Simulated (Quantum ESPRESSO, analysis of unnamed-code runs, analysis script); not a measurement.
**V_N in AlN (P6_3mc): levels at two cutoffs (Quantum ESPRESSO)**

Aim: the levels and formation energies of V_N in AlN (P6_3mc), first at a low plane-wave cutoff, which gives cheap structures, then at a higher one. The model is a cell of 72 host atoms with 1 N taken out.

Program: Quantum ESPRESSO 7.5. Level of theory: two cutoffs on one cell. Results are calculated unless marked as measured.

## (1) The structure

The cell holds 71 atoms: 36 Al and 35 N. Cell: a = 9.378 Å, b = 9.378 Å, c = 10.013 Å, α = 90.0°, β = 90.0°, γ = 120.0°. It derives from AlN (space group P6_3mc). Nearest the centre at fractional (0.556, 0.444, 0.440): Al57 at 1.90 Å, Al26 at 1.90 Å, Al34 at 1.90 Å, Al33 at 1.91 Å, N59 at 3.09 Å, N63 at 3.09 Å, N28 at 3.09 Å, N32 at 3.09 Å.

As a file:

```xyz
71
Lattice="9.3777 0.0000 0.0000 -4.6888 8.1213 0.0000 0.0000 0.0000 10.0128" Properties=species:S:1:pos:R:3 pbc="T T T"
Al    1.5629    0.9024    2.4988
Al    0.0000    1.8047    5.0020
N     1.5629    0.9024    4.4100
N     0.0000    1.8047    1.9068
Al    1.5629    0.9024    7.5052
Al    0.0000    1.8047   10.0084
N     1.5629    0.9024    9.4164
N     0.0000    1.8047    6.9132
Al    0.0000    3.6095    2.4988
Al   -1.5629    4.5118    5.0020
N     0.0000    3.6095    4.4100
N    -1.5629    4.5118    1.9068
Al    0.0000    3.6095    7.5052
Al   -1.5629    4.5118   10.0084
N     0.0000    3.6095    9.4164
N    -1.5629    4.5118    6.9132
Al   -1.5629    6.3166    2.4988
Al   -3.1259    7.2189    5.0020
N    -1.5629    6.3166    4.4100
N    -3.1259    7.2189    1.9068
Al   -1.5629    6.3166    7.5052
Al   -3.1259    7.2189   10.0084
N    -1.5629    6.3166    9.4164
N    -3.1259    7.2189    6.9132
Al    4.6888    0.9024    2.4988
Al    3.1259    1.8047    5.0020
N     4.6888    0.9024    4.4100
N     3.1259    1.8047    1.9068
Al    4.6888    0.9024    7.5052
Al    3.1259    1.8047   10.0084
N     4.6888    0.9024    9.4164
N     3.1259    1.8047    6.9132
Al    3.1259    3.6095    2.4988
Al    1.5629    4.5118    5.0020
N     1.5629    4.5118    1.9068
Al    3.1259    3.6095    7.5052
Al    1.5629    4.5118   10.0084
N     3.1259    3.6095    9.4164
N     1.5629    4.5118    6.9132
Al    1.5629    6.3166    2.4988
Al    0.0000    7.2189    5.0020
N     1.5629    6.3166    4.4100
N     0.0000    7.2189    1.9068
Al    1.5629    6.3166    7.5052
Al    0.0000    7.2189   10.0084
N     1.5629    6.3166    9.4164
N     0.0000    7.2189    6.9132
Al    7.8147    0.9024    2.4988
Al    6.2518    1.8047    5.0020
N     7.8147    0.9024    4.4100
N     6.2518    1.8047    1.9068
Al    7.8147    0.9024    7.5052
Al    6.2518    1.8047   10.0084
N     7.8147    0.9024    9.4164
N     6.2518    1.8047    6.9132
Al    6.2518    3.6095    2.4988
Al    4.6888    4.5118    5.0020
N     6.2518    3.6095    4.4100
N     4.6888    4.5118    1.9068
Al    6.2518    3.6095    7.5052
Al    4.6888    4.5118   10.0084
N     6.2518    3.6095    9.4164
N     4.6888    4.5118    6.9132
Al    4.6888    6.3166    2.4988
Al    3.1259    7.2189    5.0020
N     4.6888    6.3166    4.4100
N     3.1259    7.2189    1.9068
Al    4.6888    6.3166    7.5052
Al    3.1259    7.2189   10.0084
N     4.6888    6.3166    9.4164
N     3.1259    7.2189    6.9132
```

Known beforehand: the electronic dielectric constant, (4.51, 4.51, 4.73) along x, y and z, and the static one, (8.19, 8.19, 9.69) along x, y and z, from a response run on this crystal (DFPT, PBEsol, ph.x of Quantum ESPRESSO) at that run's own cell.

The relaxed host is scaled by +0.4 % along all axes; the dielectric constants are those of the unstrained host.

The cell's shortest repeat is 9.4 Å.

## (2) The charge states at 27 Ry

Each charge needs its own total energy at its own relaxed structure. The first state starts from small random displacements of the atoms near the defect, and the others from the structure of a charge already relaxed. A uniform background keeps charged cells neutral.

Method: Quantum ESPRESSO plane-wave DFT, PBEsol, GBRV 1.5 PBEsol potentials. One state in full; the table below says how the others differ.

The input, pw.in:

```
&CONTROL
  calculation = 'relax'
  prefix = 'pwscf'
  outdir = './tmp'
  pseudo_dir = './pseudo'
  tprnfor = .true.
  disk_io = 'low'
  nstep = 70
  forc_conv_thr = 0.0019
  etot_conv_thr = 0.0001
/
&SYSTEM
  ibrav = 0
  nat = 71
  ntyp = 2
  ecutwfc = 27
  ecutrho = 216
  nbnd = 145
  occupations = 'fixed'
  tot_charge = 1
  nosym = .true.
/
&ELECTRONS
  conv_thr = 7d-08
  electron_maxstep = 100
  mixing_beta = 0.5
/
&IONS
  ion_dynamics = 'bfgs'
/
ATOMIC_SPECIES
Al    26.9815 al_pbesol_v1.uspp.F.UPF
N     14.0070 n_pbesol_v1.2.uspp.F.UPF
CELL_PARAMETERS angstrom
   9.3776743749   -0.0000000009    0.0000000000
  -4.6888373382    8.1213043197    0.0000000000
   0.0000000000    0.0000000000   10.0127547780
ATOMIC_POSITIONS crystal
Al     0.2222222233    0.1111111100    0.2495607640
Al     0.1111111100    0.2222222233    0.4995607640
[... 23 atom lines left out ...]
Al     0.4387027078    0.2190412557    0.5013393689
N      0.5543451128    0.1156722511    0.4396911293
N      0.4422185445    0.2256492458    0.1885426105
[... 3 atom lines left out ...]
N      0.4474528010    0.2230534024    0.6861281888
Al     0.5549813349    0.4401016174    0.2527687276
Al     0.4430936444    0.5507283862    0.5024960686
N      0.4418012993    0.5587053909    0.1921133429
[... 3 atom lines left out ...]
N      0.4435916165    0.5503553483    0.6925529918
[... 2 atom lines left out ...]
N      0.5528334211    0.7726997427    0.4376209659
[... 14 atom lines left out ...]
Al     0.7761003436    0.5495881482    0.4994483549
[... 1 atom line left out ...]
N      0.7815487094    0.5597912798    0.1937158447
[... 3 atom lines left out ...]
N      0.7734065286    0.5570775143    0.6909942720
[... 7 atom lines left out ...]
N      0.7777777767    0.8888888900    0.6904392361
K_POINTS crystal
1
0.25 0.25 0.25 1.0
```

The input, pp_potential.in:

```
&INPUTPP
  prefix = 'pwscf'
  outdir = './tmp'
  filplot = 'potential.dat'
  plot_num = 11
/
&PLOT
  nfile = 1
  filepp(1) = 'potential.dat'
  iflag = 3
  output_format = 6
  fileout = 'potential.cube'
/
```

Started as:

```console
$ OMP_NUM_THREADS=1 mpirun -n 4 pw.x -in pw.in > pw.out
$ OMP_NUM_THREADS=1 mpirun -n 4 pp.x -in pp_potential.in > pp_potential.out
```

The log of the run:

```text
[shortened: banners, details of potentials and solvers, and blank lines are left out]
     bravais-lattice index     =            0
     lattice parameter (alat)  =      17.7212  a.u.
     unit-cell volume          =    5146.0158 (a.u.)^3
     number of atoms/cell      =           71
     number of atomic types    =            2
     number of electrons       =       282.00
     number of Kohn-Sham states=          145
     kinetic-energy cutoff     =      27.0000  Ry
     charge density cutoff     =     216.0000  Ry
     scf convergence threshold =      7.0E-08
     mixing beta               =       0.5000
     number of iterations used =            8  plain     mixing
     energy convergence thresh.=      1.0E-04
     force convergence thresh. =      1.9E-03
     Exchange-correlation= SLA  PW   PSX  PSC
                           (   1   4  10   8   0   0   0)
     nstep                     =           70
     crystal axes: (cart. coord. in units of alat)
               a(1) = (   1.000000  -0.000000   0.000000 )
[...]
total energy              =    -950.61909178 Ry
     estimated scf accuracy    <          7.8E-10 Ry
     iteration #  7     ecut=    27.00 Ry     beta= 0.50
[...]
k = 0.2500 0.4330 0.2341 ( 12202 PWs)   bands (ev):
    -8.0196  -7.7133  -7.6996  -7.5699  -7.2938  -7.2868  -6.9111  -6.8859
[...]
highest occupied, lowest unoccupied level (ev):     7.1804   10.5224
!    total energy              =    -950.61909178 Ry
     estimated scf accuracy    <          9.1E-11 Ry
[...]
convergence has been achieved in   7 iterations
     Forces acting on atoms (cartesian axes, Ry/au):
     atom    1 type  1   force =     0.00077155    0.00025916   -0.00002808
[...]
Total force =     0.004923     Total SCF correction =     0.000016
[...]
bfgs converged in   9 scf cycles and   8 bfgs steps
[...]
End of BFGS Geometry Optimization
     Final energy             =    -950.6190917805 Ry
[...]
ATOMIC_POSITIONS (crystal)
Al               0.2203998808        0.1103101821        0.2493904884
[...]
JOB DONE.
```

It took 3.6 min on 4 MPI ranks of Arm Neoverse V1, shared host; peak memory 0.93 GiB; 14 min of CPU time.

The runs, on 4 MPI ranks of Arm Neoverse V1, shared host:

| charge | moment held (μB) | k-points | occupations | outcome | force calls | largest force component (eV/Å) | time |
| --- | --- | --- | --- | --- | --- | --- | --- |
| +1 | no spin | one point at (¼, ¼, ¼) | fixed | converged | 9 | 0.035 | 3.6 min |
| +3 | no spin | one point at (¼, ¼, ¼) | fixed | converged | 16 | 0.042 | 7 min |
| +2 | 1 | one point at (¼, ¼, ¼) | fixed | converged | 14 | 0.046 | 12 min |

## (3) The charge states at 40 Ry

Each charge needs its own total energy at its own relaxed structure. These runs start from structures relaxed at a lower cutoff in the same cell. A uniform background keeps charged cells neutral.

Method: Quantum ESPRESSO plane-wave DFT, PBEsol, GBRV 1.5 PBEsol potentials. One state in full; the table below says how the others differ.

The input, pw.in:

```
&CONTROL
  calculation = 'relax'
  prefix = 'pwscf'
  outdir = './tmp'
  pseudo_dir = './pseudo'
  tprnfor = .true.
  disk_io = 'low'
  nstep = 70
  forc_conv_thr = 0.00097
  etot_conv_thr = 0.0001
/
&SYSTEM
  ibrav = 0
  nat = 71
  ntyp = 2
  ecutwfc = 40
  ecutrho = 324
  nbnd = 145
  occupations = 'fixed'
  tot_charge = 1
  nosym = .true.
/
&ELECTRONS
  conv_thr = 7d-08
  electron_maxstep = 100
  mixing_beta = 0.5
/
&IONS
  ion_dynamics = 'bfgs'
/
ATOMIC_SPECIES
Al    26.9815 al_pbesol_v1.uspp.F.UPF
N     14.0070 n_pbesol_v1.2.uspp.F.UPF
CELL_PARAMETERS angstrom
   9.3776743749   -0.0000000009    0.0000000000
  -4.6888373382    8.1213043197    0.0000000000
   0.0000000000    0.0000000000   10.0127547780
ATOMIC_POSITIONS crystal
Al     0.2203998808    0.1103101821    0.2493904884
Al     0.1095426938    0.2207537743    0.5004225774
[... 23 atom lines left out ...]
Al     0.4405774853    0.2152549351    0.5007148836
[... 1 atom line left out ...]
N      0.4442315225    0.2220284203    0.1925655165
[... 3 atom lines left out ...]
N      0.4447390266    0.2227728155    0.6892026633
Al     0.5552169526    0.4444409605    0.2425446263
Al     0.4411910630    0.5577291297    0.5010362495
N      0.4442767716    0.5553380464    0.1921083100
Al     0.5552476342    0.4439736803    0.7509078393
[... 2 atom lines left out ...]
N      0.4447359944    0.5543177856    0.6896716011
[... 2 atom lines left out ...]
N      0.5558656048    0.7769048526    0.4399408669
[... 14 atom lines left out ...]
Al     0.7837350506    0.5584039877    0.5008030930
[... 1 atom line left out ...]
N      0.7776944142    0.5553963959    0.1926962171
[... 3 atom lines left out ...]
N      0.7764440585    0.5544748188    0.6893813946
[... 7 atom lines left out ...]
N      0.7776603033    0.8882276705    0.6905592280
K_POINTS crystal
1
0.25 0.25 0.25 1.0
```

pp_potential.in is that of step 2.

The log of the run:

```text
[shortened: banners, details of potentials and solvers, and blank lines are left out]
[banner, memory and clock lines left out]
     bravais-lattice index     =            0
     lattice parameter (alat)  =      17.7212  a.u.
     unit-cell volume          =    5146.0158 (a.u.)^3
     number of atoms/cell      =           71
     number of atomic types    =            2
     number of electrons       =       282.00
     number of Kohn-Sham states=          145
     kinetic-energy cutoff     =      40.0000  Ry
     charge density cutoff     =     324.0000  Ry
     scf convergence threshold =      7.0E-08
     mixing beta               =       0.5000
     number of iterations used =            8  plain     mixing
     energy convergence thresh.=      1.0E-04
     force convergence thresh. =      9.7E-04
     Exchange-correlation= SLA  PW   PSX  PSC
                           (   1   4  10   8   0   0   0)
     nstep                     =           70
     crystal axes: (cart. coord. in units of alat)
[...]
energy             new  =    -951.2613630081 Ry
     new trust radius        =       0.0012381588 bohr
[...]
ATOMIC_POSITIONS (crystal)
Al               0.2204498217        0.1103250728        0.2493863730
[...]
Self-consistent Calculation
[...]
k = 0.2500 0.4330 0.2341 ( 21969 PWs)   bands (ev):
    -7.9920  -7.6844  -7.6711  -7.5411  -7.2640  -7.2562  -6.8792  -6.8538
[...]
highest occupied, lowest unoccupied level (ev):     7.1685   10.5186
!    total energy              =    -951.26140186 Ry
[...]
convergence has been achieved in   6 iterations
     Forces acting on atoms (cartesian axes, Ry/au):
     atom    1 type  1   force =     0.00039993    0.00003942    0.00019133
[...]
Total force =     0.002885     Total SCF correction =     0.000012
[...]
bfgs converged in   3 scf cycles and   2 bfgs steps
[...]
End of BFGS Geometry Optimization
     Final energy             =    -951.2614018594 Ry
[...]
ATOMIC_POSITIONS (crystal)
Al               0.2204990638        0.1103358574        0.2493910611
```

It took 2.3 min on 4 MPI ranks; peak memory 1.4 GiB; 9.1 min of CPU time.

The runs, on 4 MPI ranks of Arm Neoverse V1, shared host:

| charge | moment held (μB) | k-points | occupations | outcome | force calls | largest force component (eV/Å) | time |
| --- | --- | --- | --- | --- | --- | --- | --- |
| +1 | no spin | one point at (¼, ¼, ¼) | fixed | converged | 3 | 0.024 | 2.3 min |
| +3 | no spin | one point at (¼, ¼, ¼) | fixed | converged | 3 | 0.021 | 2.1 min |
| +2 | 1 | one point at (¼, ¼, ¼) | fixed | converged | 4 | 0.018 | 5.6 min |

## (4) Corrections

A charged cell interacts with its periodic copies and the background. The energy of a point charge, screened by the host's static dielectric constant, removes the leading part. The potential at far atoms (Gaussian weight of 0.7 Å), less the host's and less the model's, gives a shift, which enters times the charge. Each cutoff has its own host run, band edges and elemental references.

The cutoff of 27 Ry, by state, in eV:

| charge | moment (μB) | energy over the host, electrons at the valence top | point-charge term | shift at far sites | its spread | correction |
| --- | --- | --- | --- | --- | --- | --- |
| +1 | 0 | 275.895 | 0.260 | -0.133 | 0.023 | 0.127 |
| +3 | 0 | 274.257 | 2.340 | -0.300 | 0.125 | 1.439 |
| +2 | 1 | 275.202 | 1.040 | -0.209 | 0.064 | 0.621 |

The cutoff of 40 Ry, by state, in eV:

| charge | moment (μB) | energy over the host, electrons at the valence top | point-charge term | shift at far sites | its spread | correction |
| --- | --- | --- | --- | --- | --- | --- |
| +1 | 0 | 276.137 | 0.260 | -0.132 | 0.023 | 0.128 |
| +3 | 0 | 274.479 | 2.340 | -0.301 | 0.126 | 1.437 |
| +2 | 1 | 275.434 | 1.040 | -0.210 | 0.064 | 0.619 |

## (5) Side by side

Gap and levels in eV, each from its own valence top; in brackets without the correction:

| cutoff | gap | (+3/+2) | (+2/+1) |
| --- | --- | --- | --- |
| 27 Ry | 3.944 | 0.128 (0.946) | 0.198 (0.693) |
| 40 Ry | 3.985 | 0.136 (0.955) | 0.211 (0.703) |

Formation energies in eV, Fermi level at the valence top, the exchanged atoms taken from or given to their elements:

| charge | 27 Ry | 40 Ry | difference |
| --- | --- | --- | --- |
| +3 | 2.661 | 2.615 | -0.046 |
| +2 | 2.789 | 2.751 | -0.038 |
| +1 | 2.987 | 2.963 | -0.024 |

## (6) Results

```
difference in the gap                    : 0.041 eV
largest difference in a level            : 0.013 eV
largest difference in a formation energy : 0.046 eV
```

In words: The corrected levels differ by at most 0.013 eV, at (+2/+1), the gaps by 0.041 eV and the formation energies by 0.046 eV. The cutoff of 27 Ry gives (+3/+2) at 0.13 and (+2/+1) at 0.20 eV from the valence top, in doubt (see the remarks), in a gap of 3.94 eV (charges +1 to +3 were run). The cutoff of 40 Ry gives (+3/+2) at 0.14 and (+2/+1) at 0.21 eV from the valence top, in doubt (see the remarks), in a gap of 3.99 eV (charges +1 to +3 were run). From the first structures the second relaxations gained under 0.001 eV. The remarks that follow take the numbers of the cutoff of 40 Ry. (+3/+2) lies within 0.15 eV of a band edge, inside the error of the method. The cell is strained by 0.35 % along each axis, and the dielectric constants are those of the unstrained crystal. At this k-point the host supercell misses the unit cell's energy on a dense mesh by 0.016 eV an atom, so the levels may move on a mesh. The largest move off an ideal site is 0.1 Å at charge +1 and 0.6 Å at +3; each charge was relaxed from one start, so a lower structure may have been missed. At charge +1, the lowest that was run, an empty one-electron level stands about 3.7 eV above the valence top, so further levels may lie in the gap at charges that weren't run. The potential shift scatters over the far sites; times the charge that is up to 0.38 eV, a measure of how far the corrections hold. Under Al-rich conditions the lowest formation energy of the charges run is negative for Fermi levels from 0.00 to 0.12 eV. The elemental reference is the N2 molecule, taken at 0 K, with no correction of the binding and no zero-point energy. Core time for the states listed: 89 min with the cutoff of 27 Ry, the first from displaced ideal sites and the others chained to it, 40 min with the cutoff of 40 Ry from relaxed ones, on shared hosts. Two cutoffs alone don't show that the higher one is converged. Keep in mind: one k-point off the zone centre stands for the whole zone; PBEsol makes the gap too small and tends to spread out bound carriers.

[Logs are printed without paths, hosts, clocks, repeated set-up lines and the standing remarks that a program may print on its own settings, such as how far it seeks lower states.]

[Hosts, paths, dates, database ids (printed as entryN), source tags and the programs' standing remarks are cut or masked in the printed files.]

[Where a table of states has a column of steps, it counts the stored structures, which are thinned; the runs took as many ionic steps or more.]

[For some hosts the program warned that the k-mesh of the response run may be too coarse for force constants and the static dielectric constant; such warnings are not shown here.]
